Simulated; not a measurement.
## BN (F-43m): optical mode 1 T2, doublet against strain, fitted and tested on a withheld row

System: BN (F-43m), 1 B and 1 N in the cell. From the study “BN (F-43m): modes against biaxial strain in the (001) plane”.

Method: DFT LDA, scalar-relativistic, plane waves, PAW; PAW set soft_1. Settings shared by all rows: cutoff 420 eV. These are harmonic frequencies at zero temperature: anharmonic shifts, linewidths and thermal expansion are left out. The PAW files were made for PBE; the program adapts parts of them to the functional of the run, but their partial waves stay those of PBE, an approximation that was not tested in this session. Only the zone centre was solved, so an instability at another wavevector cannot show here.

Without the LO-TO term; optical modes are counted from below at rest and tracked from member to member by their patterns, and modes that stay within 0.3 cm⁻¹ of each other stand once; labels, where given, are those at rest; the edges not held and the atoms are relaxed in each cell.

The table, with one value held back:

| strain (%) | optical mode 1 T2, doublet (cm⁻¹) |
| --- | --- |
| -4 | 1155.2 |
| -3 | 1133.8 |
| -2 | 1111.9 |
| -1 | 1089.6 |
| 0 | 1066.7 |
| 1 | 1043.5 |
| 2 | ? |
| 3 | 995.6 |
| 4 | 971.0 |

Q: What optical mode 1 T2, doublet should the row at strain = 2 % hold? Fit a suitable law to the other rows.

**Law.** A mode that keeps its pattern shifts smoothly with strain, linearly at first; a cubic holds the slope and its change. In symbols, ω = c0 + c1 x + c2 x² + c3 x³, x in %, with optical mode 1 T2, doublet in cm⁻¹.

**Fit.** Least squares on 8 rows gives c0 = 1066.75, c1 = -23.043, c2 = -0.2279 and c3 = 0.0011119.

| strain (%) | computed | fit | computed − fit |
| --- | --- | --- | --- |
| -4 | 1155.2 | 1155.20 | 0.00 |
| -3 | 1133.8 | 1133.80 | 0.00 |
| -2 | 1111.9 | 1111.92 | -0.02 |
| -1 | 1089.6 | 1089.56 | 0.04 |
| 0 | 1066.7 | 1066.75 | -0.05 |
| 1 | 1043.5 | 1043.48 | 0.02 |
| 3 | 995.6 | 995.60 | 0.00 |
| 4 | 971.0 | 971.00 | 0.00 |

At zero strain the mode shifts by -23 cm⁻¹, or -2.16 %, for each percent of strain.

**Prediction.** At strain = 2 % the law predicts 1019.76 cm⁻¹. The computed value is 1019.8 cm⁻¹, within one unit of its last digit of the prediction. The row lies between fitted rows, so this is an interpolation. The miss is of the size of the rounding of the printed values.

Measured cost of this study's runs, whether or not they are used above (LDA, BN, 2 atoms, cutoff 420 eV), all on 4 threads of AMD EPYC (Zen 3), shared host:

| run | k-mesh | runs | wall time |
| --- | --- | --- | --- |
| cell relaxation | 10×10×10 | 1 | 3.4 s |
| cell relaxation | 12×12×12 | 10 | 2.4 to 16 s each |
| DFPT phonons | 12×12×12 | 9 | 8.6 to 38 s each |

[Hosts, paths, dates, database ids (printed as entryN), source tags and the programs' standing remarks are cut or masked in the printed files.]
